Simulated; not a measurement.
# Lattice dynamics of LuPd3 (Pm-3m)

Aim: the vibrations of LuPd3 (Pm-3m), their spectra, and whether the structure is stable.

Calculated with an electronic-structure code; DFT PBEsol, scalar-relativistic, plane waves, PAW.

## Step 1: Set-up

Symmetry: Pm-3m, No. 221, cubic system. The conventional cell has a = 4.029 Å, b = 4.029 Å, c = 4.029 Å, α = 90.00°, β = 90.00°, γ = 90.00°. Nearest to Lu lie 12 Pd at 2.85 Å. Nearest to Pd lie 4 Lu at 2.85 Å and 8 Pd at 2.85 Å. Farther neighbours are not listed.

## Step 2: Bringing the structure to rest

Harmonic phonons are second derivatives at a point where the forces vanish, and they are wanted at zero stress, so atoms and cell are relaxed first.

Contents of input.yaml:

```yaml
crystal:
  lattice:
    - [4.029, 0.0, 0.0]
    - [0.0, 4.029, 0.0]
    - [0.0, 0.0, 4.029]
  atoms:
    - { symbol: Lu, position: [0.0, 0.0, 0.0] }
    - { symbol: Pd, position: [0.0, 0.5, 0.5] }
    - { symbol: Pd, position: [0.5, 0.0, 0.5] }
    - { symbol: Pd, position: [0.5, 0.5, 0.0] }
kpoints:
  mp_grid: { grid: [12, 12, 12] }
hamiltonian:
  xc: pbesol
scf:
  occupations: { method: gaussian, width: 0.1 }
output:
  forces: true
  stress: true
  eigenvalues: true
relax:
  adjacent_minimum: "off"
  f_tol: 0.005
  max_steps: 80
  cell: { stress_tol: 0.05 }
```

Started as:

```sh
> dft run input.yaml --threads 8 --pin off --max-ram 14336MiB --backend cpu --events-out ev --progress --plain --runs-dir out
```

Numbers of over 12 decimals in the logs are rounded to 6 here.

The program printed:

```text
Engine: dft, aarch64-unknown-linux-gnu
Pseudopotentials: kind: paw
Pseudopotential: Lu, paw, valence charge 25, recommended cutoff 420 eV (normal), Lu.paw
Pseudopotential: Pd, paw, valence charge 18, recommended cutoff 420 eV (normal), Pd.paw
Functional definition: PBEsol
  exchange = pbesol_x
  correlation = pbesol_c
Crystal: 4 atoms, lattice volume = 65.402 Å³
Basis set: ecut = 420 eV, 1309 PW (Γ), exchange–correlation on 54×54×54 points (8 copies of the dense FFT grid, shifted against one another)
Bands: 48, of which v1, the nominal top of the filled ones, is band 40 counted from 1 (39 counted from 0)
Symmetry: 48 space group operations
Space group: Pm-3m (ITA 221), of the structure as read, at distance tolerance 4.0e-5 Å
k-points: 84 of 1728
Non-local potential: Lu, projectors of the file, l = 0: 3, l = 1: 2, l = 2: 2, l = 3: 3
Non-local potential: Pd, projectors of the file, l = 0: 2, l = 1: 2, l = 2: 2, l = 3: 1
PAW form: soft (Blöchl's): semilocal exchange-correlation on the pseudo side does not see the compensation charge
PAW frozen core: Lu, regenerated for the run's functional, and the local potential with it (the file was generated under x = pbe(κ = 0.804, μ = 0.219515), c = pbe(β = 0.066725))
PAW frozen core: Pd, regenerated for the run's functional, and the local potential with it (the file was generated under x = pbe(κ = 0.804, μ = 0.219515), c = pbe(β = 0.066725))
PAW one-centre angular grid: Lu, 590 points (default); XC on 64 Gauss nodes
PAW one-centre angular grid: Pd, 590 points (default); XC on 64 Gauss nodes
Initial density: superposition of atomic densities (neutral atoms: chi_scale 0, normalization atom), corrected by the library's trained network
Initial wavefunctions: pseudopotential atomic-orbital guess
Functional: x = pbesol(κ = 0.804, μ = 0.123457), c = pbesol(β = 0.046)
SCF iter   1: F=—  HF=-35335.012915 eV  |F-HF|=—  |Δ(HF+E_count)|=         —  Δρ=1.22e-2  dr2=1.22e-1  ethr=1.77e-3  ⟨swp⟩=6.7  Hψ=17243  notcnv=0
preconditioner: auto → Kerker (q_TF=auto, 2.816 Å⁻¹)  [metal: Δε(μ)=0.026 eV  Ē_g=10.594 eV  σ=0.100 eV  W_gap=0.14  n_scr=26 (ndim 8)  ℏωp=33.4 eV  f_vac=0.000  D(μ)=3.57/eV (n_scr^D=32)]
SCF iter   2: F=—  HF=-35334.992860 eV  |F-HF|=—  |Δ(HF+E_count)|=   2.01e-2  Δρ=4.76e-3  dr2=2.33e-2  ethr=1.54e-4  ⟨swp⟩=2.2  Hψ=8129  notcnv=0  defer=18
SCF iter   3: F=—  HF=-35334.991139 eV  |F-HF|=—  |Δ(HF+E_count)|=   1.72e-3  Δρ=1.65e-3  dr2=1.40e-3  ethr=2.95e-5  ⟨swp⟩=2.1  Hψ=5788  notcnv=0  defer=18
SCF iter   4: F=—  HF=-35334.989855 eV  |F-HF|=—  |Δ(HF+E_count)|=   1.28e-3  Δρ=1.07e-3  dr2=9.81e-4  ethr=1.77e-6  ⟨swp⟩=3.0  Hψ=8289  notcnv=0  defer=33
SCF iter   5: F=—  HF=-35334.989575 eV  |F-HF|=—  |Δ(HF+E_count)|=   2.79e-4  Δρ=4.74e-4  dr2=1.80e-4  ethr=1.24e-6  ⟨swp⟩=2.0  Hψ=6597  notcnv=0  defer=33
SCF iter   6: F=—  HF=-35334.989553 eV  |F-HF|=—  |Δ(HF+E_count)|=   2.22e-5  Δρ=1.32e-4  dr2=1.28e-5  ethr=2.28e-7  ⟨swp⟩=2.0  Hψ=6801  notcnv=0  defer=33
SCF iter   7: F=—  HF=-35334.989565 eV  |F-HF|=—  |Δ(HF+E_count)|=   1.19e-5  Δρ=3.08e-5  dr2=3.79e-7  ethr=1.62e-8  ⟨swp⟩=2.1  Hψ=7103  notcnv=0  defer=33
SCF iter   8: F=-35334.989565 eV  HF=-35334.989565 eV  |F-HF|=2.84e-8  |Δ(HF+E_count)|=   1.97e-7  Δρ=9.30e-6  dr2=4.03e-8  ethr=1.27e-10  ⟨swp⟩=11.9  Hψ=24696  notcnv=0
SCF 1 converged in 8 iterations: F = -35334.989565 eV  dr2 = 4.03e-8
  greatest PAW one-centre occupation: 0.999 electrons in one spin orbital (limit 2), on the Pd atom at site 1 (counted from 0), in its partial waves of l = 0
relax step   1: F+E_penalty+E_count = -35334.98956475 eV  Δ(F+E_penalty+E_count) = +0.000e0 eV  max|allowed force component| = 4.332e-29 eV/Å  Δτ_max = 0.0000 Å  P = -1.259 GPa  Ω = 65.402 Å³  (8 SCF iters, dr2 threshold 1.00e-7 eV, accepted)
Crystal: 4 atoms, lattice volume = 64.127 Å³
Basis set: ecut = 420 eV, 1237 PW (Γ), exchange–correlation on 54×54×54 points (8 copies of the dense FFT grid, shifted against one another)
Initial density: handed on by an earlier stage of this run
Initial wavefunctions: those handed on with the density
iter 1 solved again at ethr=8.10e-5 eV; its pass at ethr=3.10e-3 eV (dr2=6.40e-2 eV) is discarded
SCF iter   1: F=—  HF=-35334.998105 eV  |F-HF|=—  |Δ(HF+E_count)|=         —  Δρ=7.31e-3  dr2=6.05e-2  ethr=8.10e-5  ⟨swp⟩=2.0  Hψ=20254  notcnv=0
preconditioner: auto → Kerker (q_TF=auto, 2.825 Å⁻¹)  [metal: Δε(μ)=0.024 eV  Ē_g=10.733 eV  σ=0.100 eV  W_gap=0.13  n_scr=26 (ndim 8)  ℏωp=33.8 eV  f_vac=0.000  D(μ)=3.56/eV (n_scr^D=32)]
SCF iter   2: F=—  HF=-35334.991238 eV  |F-HF|=—  |Δ(HF+E_count)|=   6.87e-3  Δρ=3.76e-3  dr2=2.00e-2  ethr=7.66e-5  ⟨swp⟩=1.1  Hψ=4118  notcnv=0
SCF iter   3: F=—  HF=-35334.988392 eV  |F-HF|=—  |Δ(HF+E_count)|=   2.85e-3  Δρ=1.19e-3  dr2=1.31e-3  ethr=2.53e-5  ⟨swp⟩=2.0  Hψ=5655  notcnv=0
SCF iter   4: F=—  HF=-35334.988346 eV  |F-HF|=—  |Δ(HF+E_count)|=   4.56e-5  Δρ=8.84e-4  dr2=3.86e-4  ethr=1.65e-6  ⟨swp⟩=3.0  Hψ=7852  notcnv=0
SCF iter   5: F=—  HF=-35334.987956 eV  |F-HF|=—  |Δ(HF+E_count)|=   3.90e-4  Δρ=4.38e-4  dr2=1.89e-4  ethr=4.88e-7  ⟨swp⟩=3.1  Hψ=7602  notcnv=0
SCF iter   6: F=—  HF=-35334.987917 eV  |F-HF|=—  |Δ(HF+E_count)|=   3.88e-5  Δρ=1.14e-4  dr2=1.12e-5  ethr=2.39e-7  ⟨swp⟩=2.0  Hψ=5261  notcnv=0
SCF iter   7: F=—  HF=-35334.987914 eV  |F-HF|=—  |Δ(HF+E_count)|=   2.93e-6  Δρ=2.79e-5  dr2=5.18e-7  ethr=1.42e-8  ⟨swp⟩=2.0  Hψ=6812  notcnv=0
SCF iter   8: F=-35334.987913 eV  HF=-35334.987914 eV  |F-HF|=1.55e-7  |Δ(HF+E_count)|=   3.18e-7  Δρ=1.52e-5  dr2=1.63e-7  ethr=5.06e-10  ⟨swp⟩=10.5  Hψ=23600  notcnv=0
SCF 2 converged in 8 iterations: F = -35334.987913 eV  dr2 = 1.63e-7
  greatest PAW one-centre occupation: 0.999 electrons in one spin orbital (limit 2), on the Pd atom at site 2 (counted from 0), in its partial waves of l = 0
relax step   2: F+E_penalty+E_count = -35334.98791344 eV  Δ(F+E_penalty+E_count) = +1.651e-3 eV  max|allowed force component| = 4.681e-29 eV/Å  Δτ_max = 0.0000 Å  P = +1.856 GPa  Ω = 64.127 Å³  energy of the carried Pulay correction = +4.817e-4 eV  (8 SCF iters, dr2 threshold 4.00e-7 eV, rejected (line search))
Crystal: 4 atoms, lattice volume = 64.881 Å³
iter 1 solved again at ethr=2.49e-5 eV; its pass at ethr=3.10e-3 eV (dr2=1.97e-2 eV) is discarded
SCF iter   1: F=—  HF=-35334.995426 eV  |F-HF|=—  |Δ(HF+E_count)|=         —  Δρ=4.17e-3  dr2=2.02e-2  ethr=2.49e-5  ⟨swp⟩=2.0  Hψ=19050  notcnv=0
preconditioner: auto → Kerker (q_TF=auto, 2.819 Å⁻¹)  [metal: Δε(μ)=0.026 eV  Ē_g=10.664 eV  σ=0.100 eV  W_gap=0.15  n_scr=26 (ndim 8)  ℏωp=33.6 eV  f_vac=0.000  D(μ)=3.09/eV (n_scr^D=26)]
SCF iter   2: F=—  HF=-35334.993048 eV  |F-HF|=—  |Δ(HF+E_count)|=   2.38e-3  Δρ=2.17e-3  dr2=6.81e-3  ethr=2.49e-5  ⟨swp⟩=1.0  Hψ=4063  notcnv=0
SCF iter   3: F=—  HF=-35334.992033 eV  |F-HF|=—  |Δ(HF+E_count)|=   1.02e-3  Δρ=7.00e-4  dr2=4.40e-4  ethr=8.62e-6  ⟨swp⟩=2.0  Hψ=5675  notcnv=0
SCF iter   4: F=—  HF=-35334.992036 eV  |F-HF|=—  |Δ(HF+E_count)|=   2.94e-6  Δρ=5.39e-4  dr2=1.37e-4  ethr=5.56e-7  ⟨swp⟩=3.0  Hψ=7948  notcnv=0
SCF iter   5: F=—  HF=-35334.991882 eV  |F-HF|=—  |Δ(HF+E_count)|=   1.53e-4  Δρ=3.56e-4  dr2=8.04e-5  ethr=1.74e-7  ⟨swp⟩=3.0  Hψ=7917  notcnv=0
SCF iter   6: F=—  HF=-35334.991884 eV  |F-HF|=—  |Δ(HF+E_count)|=   1.66e-6  Δρ=2.51e-4  dr2=3.97e-5  ethr=1.02e-7  ⟨swp⟩=2.0  Hψ=7114  notcnv=0
SCF iter   7: F=—  HF=-35334.991881 eV  |F-HF|=—  |Δ(HF+E_count)|=   3.04e-6  Δρ=1.01e-4  dr2=6.56e-6  ethr=5.02e-8  ⟨swp⟩=2.2  Hψ=6409  notcnv=0
SCF iter   8: F=—  HF=-35334.991874 eV  |F-HF|=—  |Δ(HF+E_count)|=   7.11e-6  Δρ=2.08e-5  dr2=2.86e-7  ethr=8.30e-9  ⟨swp⟩=2.2  Hψ=6541  notcnv=0
SCF iter   9: F=—  HF=-35334.991874 eV  |F-HF|=—  |Δ(HF+E_count)|=   7.97e-8  Δρ=2.84e-6  dr2=6.38e-9  ethr=3.63e-10  ⟨swp⟩=2.2  Hψ=7512  notcnv=0
SCF iter  10: F=—  HF=-35334.991874 eV  |F-HF|=—  |Δ(HF+E_count)|=   1.27e-9  Δρ=6.64e-7  dr2=2.51e-10  ethr=8.08e-12  ⟨swp⟩=2.8  Hψ=7983  notcnv=0
SCF iter  11: F=-35334.991874 eV  HF=-35334.991874 eV  |F-HF|=1.46e-11  |Δ(HF+E_count)|=  8.73e-11  Δρ=1.43e-7  dr2=1.52e-11  ethr=1.00e-12  ⟨swp⟩=6.9  Hψ=21820  notcnv=0
SCF 3 converged in 11 iterations: F = -35334.991874 eV  dr2 = 1.52e-11
relax step   3: F+E_penalty+E_count = -35334.99187361 eV  Δ(F+E_penalty+E_count) = -2.309e-3 eV  max|allowed force component| = 2.212e-29 eV/Å  Δτ_max = 0.0000 Å  P = -0.029 GPa  Ω = 64.881 Å³  energy of the carried Pulay correction = +1.959e-4 eV  (11 SCF iters, accepted)
Initial wavefunctions: pseudopotential atomic-orbital guess (no wavefunctions were taken with the density)
iter 1 solved again at ethr=2.61e-8 eV; its pass at ethr=3.10e-3 eV (dr2=2.06e-5 eV) is discarded
SCF iter   1: F=—  HF=-35334.991669 eV  |F-HF|=—  |Δ(HF+E_count)|=         —  Δρ=1.14e-5  dr2=1.42e-8  ethr=2.61e-8  ⟨swp⟩=5.0  Hψ=35000  notcnv=0
preconditioner: auto → Kerker (q_TF=auto, 2.819 Å⁻¹)  [metal: Δε(μ)=0.005 eV  Ē_g=10.658 eV  σ=0.100 eV  W_gap=0.03  n_scr=26 (ndim 8)  ℏωp=33.6 eV  f_vac=0.000  D(μ)=3.37/eV (n_scr^D=26)]
SCF iter   2: F=—  HF=-35334.991683 eV  |F-HF|=—  |Δ(HF+E_count)|=   1.41e-5  Δρ=7.77e-6  dr2=1.38e-8  ethr=1.79e-11  ⟨swp⟩=3.8  Hψ=11097  notcnv=0
SCF iter   3: F=—  HF=-35334.991683 eV  |F-HF|=—  |Δ(HF+E_count)|=   2.71e-9  Δρ=4.21e-6  dr2=2.34e-9  ethr=1.74e-11  ⟨swp⟩=3.0  Hψ=7121  notcnv=0
SCF iter   4: F=—  HF=-35334.991683 eV  |F-HF|=—  |Δ(HF+E_count)|=  4.37e-11  Δρ=1.84e-6  dr2=4.74e-10  ethr=2.96e-12  ⟨swp⟩=2.0  Hψ=6457  notcnv=0
iter 5 did not close the SCF: its close was put off for the readings that it lacked (scf_convergence_deferred on its scf_iter line)
SCF iter   5: F=-35334.991683 eV  HF=-35334.991683 eV  |F-HF|=1.46e-11  |Δ(HF+E_count)|=  7.28e-11  Δρ=4.96e-7  dr2=3.72e-11  ethr=1.00e-12  ⟨swp⟩=2.0  Hψ=6515  notcnv=0
SCF iter   6: F=-35334.991683 eV  HF=-35334.991683 eV  |F-HF|=1.46e-11  |Δ(HF+E_count)|=  2.91e-11  Δρ=1.34e-7  dr2=2.95e-12  ethr=1.00e-12  ⟨swp⟩=6.0  Hψ=21645  notcnv=0
SCF 4 converged in 6 iterations: F = -35334.991683 eV  dr2 = 2.95e-12
  greatest PAW one-centre occupation: 0.999 electrons in one spin orbital (limit 2), on the Pd atom at site 3 (counted from 0), in its partial waves of l = 0
relax step   4: F+E_penalty+E_count = -35334.99168346 eV  Δ(F+E_penalty+E_count) = +1.902e-4 eV  max|allowed force component| = 9.926e-30 eV/Å  Δτ_max = 0.0000 Å  P = -0.028 GPa  Ω = 64.881 Å³  stress off target by 2.75e-2 GPa  SCF on the basis re-selected at this cell (its energy is not comparable with the rows above)  (6 SCF iters)
basis re-selected at this cell: Δ(F+E_penalty+E_count) = +1.902e-4 eV, ΔP = +0.002 GPa vs the last step (what re-selecting the basis moved, of the pressure what is left beyond the Pulay correction that the steps carried, after the strain that the cell walked since its last selection, with what the two solves' SCF thresholds leave and, on support functions, any second-order correction that the steps lacked; it is no m [...]
SCF converged after 6 iterations
Free energy (F): -35334.991683 eV
Harris-Foulkes:  -35334.991683 eV  (|F-HF|=1.46e-11)
Internal energy: -35334.974812 eV  (E = F + TS)
E sigma→0 (E₀):  -35334.983248 eV
Entropy (-TS):   -0.016871 eV (-4.218 meV/atom)
Fermi energy:    19.498518 eV
--- Per-component energies (eV) ---
  E_band       = -259.415503
  E_kinetic    = 1968.972117
  E_local      = -11160.397236  (includes V_loc(G=0)·N_el)
  E_nonlocal   = 1239.199215
  E_hartree    = 4616.472605
  E_xc         = -723.385879
  E_vxc        = -896.131129  (∫ρ·V_xc dr)
  E_paw        = -18311.938003  (= ΣΔE_a)
  E_vpaw       = -644.004227  (= ΣTr[D̂ρ^β])
  E_aug_tail   = 0.000561  (compensation charges beyond the density's cutoff)
  E_ewald      = -12965.997932
  E_core_change = 2.099740  (= ΣΔE_core)
  E_smearing   = -0.016871  (= −TS)
  E_closure    = -0.000000  (closes the sum)
  Σ components = -35334.991683   (vs F -35334.991683, Δ=0.00e0)
--- Forces (eV/Å), atoms counted from 1 ---
  atom   1  Lu    -0.00000000     0.00000000     0.00000000
  atom   2  Pd     0.00000000     0.00000000     0.00000000
  atom   3  Pd    -0.00000000    -0.00000000     0.00000000
  atom   4  Pd    -0.00000000     0.00000000    -0.00000000
  max |Σ_I F_I| component: 6.05e-30 eV/Å
--- Stress (GPa, compression-positive) ---
       -0.027542       0.000000      -0.000000
        0.000000      -0.027542      -0.000000
       -0.000000      -0.000000      -0.027542
  P = ⅓ Tr σ = -0.0275 GPa (-0.275 kbar)
--- Band table (eV; the first three rows and the last of 84) ---
  k-point 0: bands = [... 36 lower, 19.5982, 19.5982, 19.5982, 23.1020, 23.1020, 23.1020, 23.6746, 23.6746, ... 4 higher]
  k-point 1: bands = [... 36 lower, 19.4396, 19.4396, 19.5983, 22.4130, 23.1133, 23.1133, 23.6229, 24.0765, ... 4 higher]
  k-point 2: bands = [... 36 lower, 19.0374, 19.0374, 19.5987, 21.3405, 23.0470, 23.0470, 23.4779, 24.3735, ... 4 higher]
  k-point 83: bands = [... 36 lower, 19.2635, 19.2635, 20.3591, 21.1118, 21.1118, 21.1118, 22.6012, 22.6012, ... 4 higher]
--- Relaxed structure (3 steps of the walk, 2 accepted, 1 SCFs on fresh bases) ---
  F+E_penalty+E_count = -35334.99168346 eV   max|allowed force component| = 9.926e-30 eV/Å   (the final SCF, on the basis selected at the relaxed cell)
  cell:  # Å, volume = 64.8805 Å³
    - [4.018260, 0, 0.0]
    - [0, 4.018260, 0.0]
    - [0, 0.0, 4.018260]
  atoms:
    - { symbol: Lu, position: [0, 0, 0] }
    - { symbol: Pd, position: [0, 0.5, 0.5] }
    - { symbol: Pd, position: [0.5, 0, 0.5] }
    - { symbol: Pd, position: [0.5, 0.5, 0] }
```

It took 11 s on 8 threads of Arm Neoverse V1, shared host; peak memory 0.6 GiB.

The steps of the relaxation:

```csv
step,energy less that of the first step (eV),largest force component (eV/Å),pressure (GPa),volume (Å³)
1,0.0000,0.0000,-1.26,65.40
2,0.0017,0.0000,1.86,64.13
3,-0.0023,0.0000,-0.03,64.88
4*,-0.0021,0.0000,-0.03,64.88
```

Relaxation steps marked * repeat the geometry before them on a plane-wave basis chosen anew for their cell, so energy and pressure can jump there. Relaxation step 2 was tried and not accepted.

The run keeps the 48 symmetry operations that it works with, so distortions that break them were not tested.

```csv
"conventional cell, symmetrised",before,after,change
a (Å),4.029,4.018,-0.3 %
b (Å),4.029,4.018,-0.3 %
c (Å),4.029,4.018,-0.3 %
volume (Å³/atom),16.35,16.22,-0.8 %
```

The relaxed structure:

```xyz
4
Lattice="4.0183 0.0000 0.0000 0.0000 4.0183 0.0000 0.0000 0.0000 4.0183" Properties=species:S:1:pos:R:3 pbc="T T T"
Lu    0.0000    0.0000    0.0000
Pd    0.0000    2.0091    2.0091
Pd    2.0091    0.0000    2.0091
Pd    2.0091    2.0091    0.0000
```

Numbers from this step:

| Property | Result |
| --- | --- |
| pressure | -0.02754 GPa |
| volume per atom | 16.22 Å³ |
| gap on the k-mesh | 0 eV |

In this step the volume went from 16.35 to 16.22 Å³/atom.

## Step 3: Tight relaxation

Phonons need a cell at rest on their own settings, so the relaxation is repeated with tight tolerances on forces and stress on the k mesh and occupations of the first response run.

input.yaml, the sections that differ from step 2:

```yaml
crystal:
  lattice:
    - [4.0182602858, 0.0, 0.0]
    - [0.0, 4.0182602858, 0.0]
    - [0.0, 0.0, 4.0182602858]
  atoms:
    - { symbol: Lu, position: [0.0, 0.0, 0.0] }
    - { symbol: Pd, position: [0.0, 0.5, 0.5] }
    - { symbol: Pd, position: [0.5, 0.0, 0.5] }
    - { symbol: Pd, position: [0.5, 0.5, 0.0] }
scf:
  occupations: { method: methfessel_paxton, width: 0.2 }
relax:
  adjacent_minimum: "off"
  f_tol: 0.001
  max_steps: 60
  cell: { stress_tol: 0.01 }
# kpoints, hamiltonian, output: as in step 2
```

The program printed:

```text
[...]
Crystal: 4 atoms, lattice volume = 64.881 Å³
Basis set: ecut = 420 eV, 1309 PW (Γ), exchange–correlation on 54×54×54 points (8 copies of the dense FFT grid, shifted against one another)
Bands: 48, of which v1, the nominal top of the filled ones, is band 40 counted from 1 (39 counted from 0)
Symmetry: 48 space group operations
[...]
k-points: 84 of 1728
[...]
--- Relaxed structure (3 steps of the walk, 2 accepted, 1 SCFs on fresh bases) ---
[...]
cell:  # Å, volume = 64.8631 Å³
    - [4.017900, 0, 0.0]
    - [0, 4.017900, 0.0]
    - [0, 0.0, 4.017900]
  atoms:
    - { symbol: Lu, position: [0, 0, 0] }
    - { symbol: Pd, position: [0, 0.5, 0.5] }
    - { symbol: Pd, position: [0.5, 0, 0.5] }
    - { symbol: Pd, position: [0.5, 0.5, 0] }
[key lines of the parts left out:]
SCF converged after 9 iterations
Free energy (F): -35334.985671 eV
Fermi energy:    19.498363 eV
P = ⅓ Tr σ = -0.0003 GPa (-0.003 kbar)
```

The job ended after 11 s (8 threads; peak memory 0.6 GiB; 77 s of CPU time).

Little changed from the start: no atom moved by 0.005 Å and no cell edge by 0.1 %.

This step gave:

* pressure: -3.39e-4 GPa

The forces vanish by symmetry and the pressure is 0.000 GPa, within the tolerances set. The cell now holds 16.22 Å³/atom.

(Part 1 of 2 ends here.)

[Logs are printed without paths, hosts, clocks, repeated set-up lines and the standing remarks that a program may print on its own settings, such as how far it seeks lower states.]

[Hosts, paths, dates, database ids (printed as entryN), source tags and the programs' standing remarks are cut or masked in the printed files.]
